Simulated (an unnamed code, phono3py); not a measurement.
## Scattering channels in NaCl (Fm-3m), one at a time

The structure is cubic, space group Fm-3m (No. 225). The conventional cell has a = 5.602 Å, b = 5.602 Å, c = 5.602 Å, α = 90.00°, β = 90.00°, γ = 90.00°. Nearest to Na lie 6 Cl at 2.80 Å. Cl has 6 Na at 2.80 Å nearest. Farther neighbours and most contacts between anions are not listed.

| Quantity | Value |
| --- | --- |
| method | DFT PBEsol, scalar-relativistic, plane waves, PAW; phono3py on the unnamed code's force constants (and 1 further level or step) |
| program | phono3py 4.10.0 and the unnamed code |
| settings of one run | third order supercell 3×3×3, 6×6×6 supercell, pair cutoff 5.001 Å, dipole term on, q-mesh of the transport sums 19×19×19, isotopes natural, solver RTA, delta function tetrahedron |
| cost | 20 runs, 20 min in all on 4 threads of Arm Neoverse V1, shared host (the runs of this entry) |
| notes | The database entry behind the starting cell differs from later determinations by our own check (an axis about 0.4 % short against later determinations). The last step of the mesh series (23 to 29) moves κ at 300 K by -1.0 %, while the coarsest mesh gives 123 % of the densest value. A measured thermal conductivity near room temperature is 7.1 W/m/K (arXiv:1611.05714); the calculated 8.84 W/m/K differs by +24 %. Four-phonon, defect and boundary scattering, which are left out, would lower the calculated value; thermal expansion is left out too. |
| κ at 300 K, RTA, natural isotopes, mesh 19×19×19 | 7.46 W/m/K |
| κ at 300 K, RTA, pure, mesh 19×19×19 | 7.84 W/m/K |
| κ at 300 K, LBTE, mesh 13×13×13 | 8.84 W/m/K |
| κ at 300 K, with coherences, mesh 19×19×19 | 7.57 W/m/K |
| κ at 300 K, no dipole term, mesh 19×19×19 | 7.50 W/m/K |

On these constants κ of NaCl at 300 K is 7.46 W/(m K) in the base run, by relaxation time; smearing and coherences move that between 7.34 and 7.57. The full solution gives 8.84 W/(m K) (phono3py, mesh 13×13×13). On the same constants and mesh the unnamed code's figure, which includes its coherence part, and phono3py's, which doesn't, differ by up to 6.0 %; with phono3py's own coherence part added, which is defined differently, the largest difference is 0.072 %.

[Hosts, paths, dates, database ids (printed as entryN), source tags and the programs' standing remarks are cut or masked in the printed files.]

[A step with changed settings may run another functional than the one named; its input shows which.]
